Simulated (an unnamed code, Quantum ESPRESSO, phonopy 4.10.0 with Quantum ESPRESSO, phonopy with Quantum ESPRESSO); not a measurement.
# NdN (Fm-3m): zone-centre modes from displaced atoms

Is this structure of NdN (Fm-3m) stable at the zone centre?

Program: Quantum ESPRESSO 7.5. Level of theory: DFT PBEsol, scalar-relativistic, plane waves, PseudoDojo norm-conserving, 4f in core pseudopotentials (first level). Results are calculated unless marked as measured.

### 1. Set-up

It takes space group Fm-3m (No. 225, cubic). The conventional cell has a = 5.132 Å, b = 5.132 Å, c = 5.132 Å, α = 90.00°, β = 90.00°, γ = 90.00°. Nearest to Nd lie 6 N at 2.57 Å. Nearest to N lie 6 Nd at 2.57 Å. Farther neighbours and most contacts between anions are not listed.

### 2. A probe with smearing

A cheap run with smearing and empty bands tells whether the crystal has a gap, which sets the smearing width and the k meshes later on.

This step: DFT PBEsol, scalar-relativistic, plane waves, norm-conserving pseudopotentials, 4f in core (unnamed code).

Contents of input.yaml:

```yaml
crystal:
  lattice:
    - [-2.566, 0.0, 2.566]
    - [0.0, 2.566, 2.566]
    - [-2.566, 2.566, 0.0]
  atoms:
    - { symbol: Nd, position: [0.5, 0.5, 0.5] }
    - { symbol: "N", position: [0.0, 0.0, 0.0] }
kpoints:
  mp_grid: { grid: [6, 6, 6] }
hamiltonian:
  xc: pbesol
  pseudopotentials:
    kind: nc
    paw: { Nd: "pseudopotentials/pbe/nc/lanthanide_3plus/Nd.nc.paw" }
scf:
  occupations: { method: gaussian, width: 0.1 }
output:
  forces: true
  stress: true
  eigenvalues: true
```

Started as:

```sh
dft run input.yaml --threads 4 --pin off --max-ram 9216MiB --backend cpu --events-out ev --progress --plain --runs-dir out
```

Numbers of over 12 decimals in the logs are rounded to 6 here.

The log of the run:

```text
Warning: <dir> the record states the generating functional pbe (its physics header spells it `PBE`), which answers neither for hamiltonian.xc's functional nor for the pbesol family's — results may be inconsistent (PPs are generated against a specific XC)
Engine: dft, aarch64-unknown-linux-gnu
Pseudopotentials: kind: nc
Pseudopotential: Nd, nc, valence charge 11, recommended cutoff 653.07327 eV (normal), <dir>
Pseudopotential: N, nc, valence charge 5, recommended cutoff 1142.878222 eV (normal), N.nc.paw (PseudoDojo's, or run here from an input of PseudoDojo's: the run reads no file of this project's for it)
Functional definition: PBEsol
  exchange = pbesol_x
  correlation = pbesol_c
Crystal: 2 atoms, lattice volume = 33.791 Å³
Basis set: ecut = 1142.878222 eV, 2975 PW (Γ), exchange–correlation on 90×90×90 points (8 copies of the dense FFT grid, shifted against one another)
[...]
E_xc         = -334.951856
  E_vxc        = -271.927057  (∫ρ·V_xc dr)
  E_ewald      = -1107.275049
  E_smearing   = -0.001804  (= −TS)
  E_closure    = 0.000000  (closes the sum)
  Σ components = -1322.049876   (vs F -1322.049876, Δ=0.00e0)
--- Forces (eV/Å), atoms counted from 1 ---
  atom   1  Nd    -0.00000000    -0.00000000    -0.00000000
  atom   2  N      0.00000000     0.00000000    -0.00000000
  max |Σ_I F_I| component: 1.39e-29 eV/Å
--- Stress (GPa, compression-positive) ---
       -2.208139      -0.000000      -0.000000
       -0.000000      -2.208139       0.000000
       -0.000000       0.000000      -2.208139
  P = ⅓ Tr σ = -2.2081 GPa (-22.081 kbar)
--- Band table (eV; the first three rows and the last of 16) ---
  k-point 0: bands = [... 4 lower, -0.3367, 12.0117, 12.0117, 12.0117, 14.6334, 14.6334, 14.6334, 15.5664]
  k-point 1: bands = [... 4 lower, 0.2199, 10.6917, 11.1715, 11.1715, 14.8870, 15.3021, 15.3021, 16.9242]
  k-point 2: bands = [... 4 lower, 1.1238, 8.9999, 10.0782, 10.0782, 15.8873, 16.8955, 16.8955, 18.7948]
  k-point 15: bands = [... 4 lower, 0.2303, 10.3770, 11.0607, 11.2143, 13.9458, 17.1739, 18.7061, 19.9152]
[key lines of the parts left out:]
SCF converged after 8 iterations
Free energy (F): -1322.049876 eV
Fermi energy:    11.988543 eV
```

The job ended after 0.56 s (4 threads of Arm Neoverse V1, shared host; peak memory 0.34 GiB; 1.8 s of CPU time).

Numbers from this step:

| Item | Value |
| --- | --- |
| pressure | -2.208 GPa |
| volume per atom | 16.90 Å³ |
| gap on the k-mesh | 0 eV |

No gap opens on this mesh, so smearing is kept; the start stands at -2.2 GPa.

### 3. Relaxing the cell, Quantum ESPRESSO PBEsol

A level has its own equilibrium cell, which is sought here. Plane waves with 4f in core potentials: the basis doesn't move with the atoms and converges with the cutoff.

This step: DFT PBEsol, scalar-relativistic, plane waves, PseudoDojo norm-conserving, 4f in core pseudopotentials (Quantum ESPRESSO 7.5).

Contents of relax.py:

```python
import os
import numpy as np
from ase.io import read, write
from ase.calculators.espresso import Espresso, EspressoProfile
from ase.constraints import FixSymmetry
from ase.optimize import BFGS
from ase.filters import FrechetCellFilter

def calculator(label):
    return Espresso(profile=EspressoProfile(command='mpirun -n 4 pw.x -nk 4', pseudo_dir=os.path.abspath('pseudo')), directory=label,
                    pseudopotentials={'Nd': 'Nd.upf', 'N': 'N.upf'}, kpts=(14, 14, 14),
                    input_data=dict(ecutwfc=88.0, ecutrho=352.0, occupations='smearing', smearing='fd', degauss=0.00735, conv_thr=1e-10,
                                    mixing_beta=0.7, electron_maxstep=200, tprnfor=True, tstress=True, input_dft='pbesol'))

atoms = read('POSCAR')
atoms.set_constraint(FixSymmetry(atoms, symprec=1e-3))
atoms.calc = calculator('relax')
opt = BFGS(FrechetCellFilter(atoms), trajectory='relax.traj')
if not opt.run(fmax=0.002, steps=80):
    raise RuntimeError('relaxation not converged')
print('cell', atoms.cell.cellpar().round(4), 'volume per atom', round(atoms.get_volume() / len(atoms), 4))
```

Contents of POSCAR:

```
Nd N 
 1.0000000000000000
    -2.5659999999999998    0.0000000000000000    2.5659999999999998
     0.0000000000000000    2.5659999999999998    2.5659999999999998
    -2.5659999999999998    2.5659999999999998    0.0000000000000000
 Nd  N  
   1   1
Direct
  0.5000000000000000  0.5000000000000000  0.5000000000000000
 -0.0000000000000000  0.0000000000000000 -0.0000000000000000
```

Started as:

```sh
python relax.py
```

The log of the run:

```text
[clock times left out]
Step          Energy          fmax
BFGS:    0    -1322.140924        0.276343
BFGS:    1    -1322.143673        0.187891
BFGS:    2    -1322.145995        0.004005
BFGS:    3    -1322.145997        0.000061
cell [ 3.6069  3.6069  3.6069 60.     60.     60.    ] volume per atom 16.5901
```

Relaxation path:

```csv
step,energy less that of the first step (eV),volume (Å³)
1,0.0000,33.79
2,-0.0027,33.59
3,-0.0051,33.17
4,-0.0051,33.18
```

```csv
"conventional cell, symmetrised",before,after,change
a (Å),5.132,5.101,-0.6 %
b (Å),5.132,5.101,-0.6 %
c (Å),5.132,5.101,-0.6 %
volume (Å³/atom),16.90,16.59,-1.8 %
```

The relaxed structure:

```cif
data_structure
_symmetry_space_group_name_H-M 'P 1'
_symmetry_Int_Tables_number 1
_cell_length_a 3.6069
_cell_length_b 3.6069
_cell_length_c 3.6069
_cell_angle_alpha 60.000
_cell_angle_beta 60.000
_cell_angle_gamma 60.000
_cell_volume 33.18
loop_
_atom_site_label
_atom_site_type_symbol
_atom_site_fract_x
_atom_site_fract_y
_atom_site_fract_z
_atom_site_occupancy
Nd1 Nd 0.50000 0.50000 0.50000 1
N2 N 0.00000 0.00000 0.00000 1
```

Numbers from this step:

```
volume per atom : 16.59 Å³
```

The cutoff is raised for this step, since the stress converges more slowly than the forces and a low one would shrink the cell.

### 4. Forces on displaced atoms, Quantum ESPRESSO PBEsol (own cell)

At the zone centre all cells move alike, so single atoms of the unit cell are moved, by 0.03 Å along the few directions that symmetry leaves unlike.

Contents of forces.py:

```python
import os
import numpy as np
from ase.io import read, write
from ase.calculators.espresso import Espresso, EspressoProfile
from glob import glob

def calculator(label):
    return Espresso(profile=EspressoProfile(command='mpirun -n 4 pw.x -nk 4', pseudo_dir=os.path.abspath('pseudo')), directory=label,
                    pseudopotentials={'Nd': 'Nd.upf', 'N': 'N.upf'}, kpts=(14, 14, 14),
                    input_data=dict(ecutwfc=72.0, ecutrho=288.0, occupations='smearing', smearing='fd', degauss=0.00735, conv_thr=1e-10,
                                    mixing_beta=0.7, electron_maxstep=200, tprnfor=True, tstress=False, input_dft='pbesol'))

forces = []
for name in sorted(glob('POSCAR-*')):
    atoms = read(name, format='vasp')
    atoms.calc = calculator(name.replace('POSCAR', 'disp'))
    forces.append(atoms.get_forces())
    print(name, 'energy', round(atoms.get_potential_energy(), 6), 'eV  largest force', round(float(abs(forces[-1]).max()), 5), 'eV/A', flush=True)
np.save('forces.npy', np.array(forces))
```

Contents of POSCAR:

```
Nd N 
 1.0000000000000000
    -2.5504478999999987    0.0000000000000000    2.5504478999999991
     0.0000000000000000    2.5504478999999991    2.5504478999999982
    -2.5504478999999987    2.5504479000000004    0.0000000000000000
 Nd  N  
   1   1
Direct
  0.4999999999999999  0.5000000000000001  0.5000000000000000
  0.0000000000000000  0.0000000000000000 -0.0000000000000000
```

Contents of displace.py:

```python
import phonopy
from phonopy.interface.calculator import read_crystal_structure, write_supercells_with_displacements

cell, info = read_crystal_structure('POSCAR', interface_mode='vasp')
ph = phonopy.Phonopy(cell, supercell_matrix=[1, 1, 1], primitive_matrix='P')
ph.generate_displacements(distance=0.03)
write_supercells_with_displacements('vasp', ph.supercell, ph.supercells_with_displacements)
ph.save('phonopy_disp.yaml')
print(len(ph.supercells_with_displacements), 'displaced supercells of', len(ph.supercell), 'atoms')
```

Started as:

```sh
python displace.py
python forces.py
```

The log of the run:

```text
POSCAR-001 energy -1322.141511 eV  largest force 0.00555 eV/A
POSCAR-002 energy -1322.141511 eV  largest force 0.00555 eV/A
```

The largest force component is 0.0056 eV/Å.

### 5. From forces to phonons, Quantum ESPRESSO PBEsol (own cell)

Forces over shifts give the constants, symmetry fills in the rest, and the drift of the forces is removed so that the acoustic modes vanish at Γ.

Contents of phonons.py:

```python
import numpy as np
import phonopy

ph = phonopy.load('phonopy_disp.yaml', produce_fc=False, is_nac=False)
f = np.load('forces.npy')
ph.forces = f - f.mean(axis=1, keepdims=True)
ph.produce_force_constants()
ph.symmetrize_force_constants()
ph.run_qpoints([[0, 0, 0]])
print('THz', np.round(ph.qpoints.frequencies[0], 3))
ph.set_irreps([0, 0, 0], degeneracy_tolerance=0.05)
ph.show_irreps()
```

Started as:

```sh
python phonons.py
```

The log of the run:

```text
THz [-2.237 -2.237 -2.237 -0.    -0.    -0.   ]

-------------------------------
  Irreducible representations
-------------------------------
q-point: [0. 0. 0.]
Point group: m-3m
Point group at q-point: m-3m

Original rotation matrices:

     1         2         3         4         5         6
 --------  --------  --------  --------  --------  --------
  1  0  0  -1  0  0   1  1  1  -1 -1 -1   0  1  0   0 -1  0
  0  1  0   0 -1  0   0  0 -1   0  0  1   1  0  0  -1  0  0
  0  0  1   0  0 -1  -1  0  0   1  0  0  -1 -1 -1   1  1  1

     7         8         9        10        11        12
 --------  --------  --------  --------  --------  --------
  0  0 -1   0  0  1   0  0  1   0  0 -1  -1  0  0   1  0  0
  1  1  1  -1 -1 -1  -1 -1 -1   1  1  1   0 -1  0   0  1  0
  0 -1  0   0  1  0   1  0  0  -1  0  0   1  1  1  -1 -1 -1

    13        14        15        16        17        18
 --------  --------  --------  --------  --------  --------
 -1 -1 -1   1  1  1   0 -1  0   0  1  0   0  0  1   0  0 -1
  0  0  1   0  0 -1  -1  0  0   1  0  0   0  1  0   0 -1  0
  0  1  0   0 -1  0   0  0 -1   0  0  1  -1 -1 -1   1  1  1

    19        20        21        22        23        24
 --------  --------  --------  --------  --------  --------
 -1  0  0   1  0  0  -1 -1 -1   1  1  1   0 -1  0   0  1  0
  0  0 -1   0  0  1   1  0  0  -1  0  0   1  1  1  -1 -1 -1
  0 -1  0   0  1  0   0  0  1   0  0 -1  -1  0  0   1  0  0

    25        26        27        28        29        30
 --------  --------  --------  --------  --------  --------
  1  0  0  -1  0  0   1  1  1  -1 -1 -1   0  1  0   0 -1  0
 -1 -1 -1   1  1  1   0 -1  0   0  1  0   0  0  1   0  0 -1
  0  1  0   0 -1  0   0  0 -1   0  0  1   1  0  0  -1  0  0

    31        32        33        34        35        36
 --------  --------  --------  --------  --------  --------
  0  0 -1   0  0  1  -1 -1 -1   1  1  1   0 -1  0   0  1  0
[...]
37        38        39        40        41        42
 --------  --------  --------  --------  --------  --------
[...]
43        44        45        46        47        48
 --------  --------  --------  --------  --------  --------
[...]
Transformation matrix:

-0.500  0.000 -0.500
 0.000  0.500  0.500
 0.500  0.500  0.000

Rotation matrices after transformation matrix:

     E         i        C4        S4       C4^2       sgh
 --------  --------  --------  --------  --------  --------
[...]
C4        S4       C4^2       sgh       C2        sgd
 --------  --------  --------  --------  --------  --------
[...]
C4^2       sgh       C2        sgd       C3        S6
 --------  --------  --------  --------  --------  --------
[...]
C2        sgd       C3        S6        C4        S4
 --------  --------  --------  --------  --------  --------
[...]
C3        S6        C2        sgd       C3        S6
 --------  --------  --------  --------  --------  --------
[...]
C4        S4        C3        S6        C4        S4
 --------  --------  --------  --------  --------  --------
[...]
0  1  0   0 -1  0   0  0  1   0  0 -1   0  0  1   0  0 -1
  1  0  0  -1  0  0   1  0  0  -1  0  0   0 -1  0   0  1  0

    C3        S6        C2        sgd       C3        S6
 --------  --------  --------  --------  --------  --------
  0 -1  0   0  1  0  -1  0  0   1  0  0   0 -1  0   0  1  0
  0  0  1   0  0 -1   0  0  1   0  0 -1   0  0 -1   0  0  1
 -1  0  0   1  0  0   0  1  0   0 -1  0   1  0  0  -1  0  0

    C2        sgd       C3        S6        C4        S4
 --------  --------  --------  --------  --------  --------
 -1  0  0   1  0  0   0  1  0   0 -1  0   1  0  0  -1  0  0
  0  0 -1   0  0  1   0  0 -1   0  0  1   0  0 -1   0  0  1
  0 -1  0   0  1  0  -1  0  0   1  0  0   0  1  0   0 -1  0

Character table:

  1 (  -2.237): T1u
    ( 3,   0.0) ( 3, 180.0) ( 1,   0.0) ( 1, 180.0) ( 1, 180.0) ( 1,   0.0)
    ( 1,   0.0) ( 1, 180.0) ( 1, 180.0) ( 1,   0.0) ( 1, 180.0) ( 1,   0.0)
    ( 1, 180.0) ( 1,   0.0) ( 1, 180.0) ( 1,   0.0) ( 0,   0.0) ( 0,   0.0)
    ( 1, 180.0) ( 1,   0.0) ( 0,   0.0) ( 0,   0.0) ( 1,   0.0) ( 1, 180.0)
    ( 0,   0.0) ( 0,   0.0) ( 1, 180.0) ( 1,   0.0) ( 0,   0.0) ( 0,   0.0)
    ( 1,   0.0) ( 1, 180.0) ( 0,   0.0) ( 0,   0.0) ( 1,   0.0) ( 1, 180.0)
    ( 0,   0.0) ( 0,   0.0) ( 1, 180.0) ( 1,   0.0) ( 0,   0.0) ( 0,   0.0)
    ( 1, 180.0) ( 1,   0.0) ( 0,   0.0) ( 0,   0.0) ( 1,   0.0) ( 1, 180.0)

  4 (  -0.000): T1u
    ( 3,   0.0) ( 3, 180.0) ( 1,   0.0) ( 1, 180.0) ( 1, 180.0) ( 1,   0.0)
    ( 1,   0.0) ( 1, 180.0) ( 1, 180.0) ( 1,   0.0) ( 1, 180.0) ( 1,   0.0)
    ( 1, 180.0) ( 1,   0.0) ( 1, 180.0) ( 1,   0.0) ( 0,   0.0) ( 0,   0.0)
    ( 1, 180.0) ( 1,   0.0) ( 0,   0.0) ( 0,   0.0) ( 1,   0.0) ( 1, 180.0)
    ( 0,   0.0) ( 0,   0.0) ( 1, 180.0) ( 1,   0.0) ( 0,   0.0) ( 0,   0.0)
    ( 1,   0.0) ( 1, 180.0) ( 0,   0.0) ( 0,   0.0) ( 1,   0.0) ( 1, 180.0)
    ( 0,   0.0) ( 0,   0.0) ( 1, 180.0) ( 1,   0.0) ( 0,   0.0) ( 0,   0.0)
    ( 1, 180.0) ( 1,   0.0) ( 0,   0.0) ( 0,   0.0) ( 1,   0.0) ( 1, 180.0)
```

Worked out from the results:

```
highest optical zone-centre mode (no LO-TO term) : -74.62 cm⁻¹
lowest optical zone-centre mode                  : -74.62 cm⁻¹
```

No LO-TO term; unit eigenvectors of the mass-weighted matrix. The modes at Γ (shares of kinetic energy by element, %) (negative means imaginary):

| mode | frequency (cm⁻¹) | symmetry | Nd % | N % |
| --- | --- | --- | --- | --- |
| 1 | -74.6 | T1u | 9 | 91 |
| 2 | -74.6 | T1u | 9 | 91 |
| 3 | -74.6 | T1u | 9 | 91 |
| 4 | 0.0 | T1u | 91 | 9 |
| 5 | 0.0 | T1u | 91 | 9 |
| 6 | 0.0 | T1u | 91 | 9 |

Displacements in mode 3 (-74.6 cm⁻¹), the largest set to 1:
```
Nd1  0.00 -0.10  0.00
N2   0.00  1.00 -0.05
```

The lowest optical mode at Γ is imaginary, 75i cm⁻¹.

### 6. What came out

```yaml
space_group_after_relaxation: Fm-3m
highest_optical_zone_centre_mode_no_lo_to_term_first_level: -74.6 cm⁻¹
```

With Quantum ESPRESSO PBEsol the optical modes of NdN at the zone centre lie at 75i cm⁻¹, so the structure is a saddle point at this level. These are harmonic frequencies at zero temperature: anharmonic shifts and linewidths and thermal expansion are left out. Spin-orbit coupling is left out, which can matter for the heavy elements here. The functional closes or nearly closes the gap here, so the crystal was run with smearing as for a metal, whatever it is in nature. The runs are without spin polarisation, although the cell has an odd electron count or an open d or f shell, so a magnetic state was not tested. The 4f electrons are frozen in the core as for a trivalent ion, in files made for PBE, so their moments and any magnetic order are left out.

[Host names and launcher messages were left out of these logs when they were recorded.]

[Logs are printed without paths, hosts, clocks, repeated set-up lines and the standing remarks that a program may print on its own settings, such as how far it seeks lower states.]

[Hosts, paths, dates, database ids (printed as entryN), source tags and the programs' standing remarks are cut or masked in the printed files.]
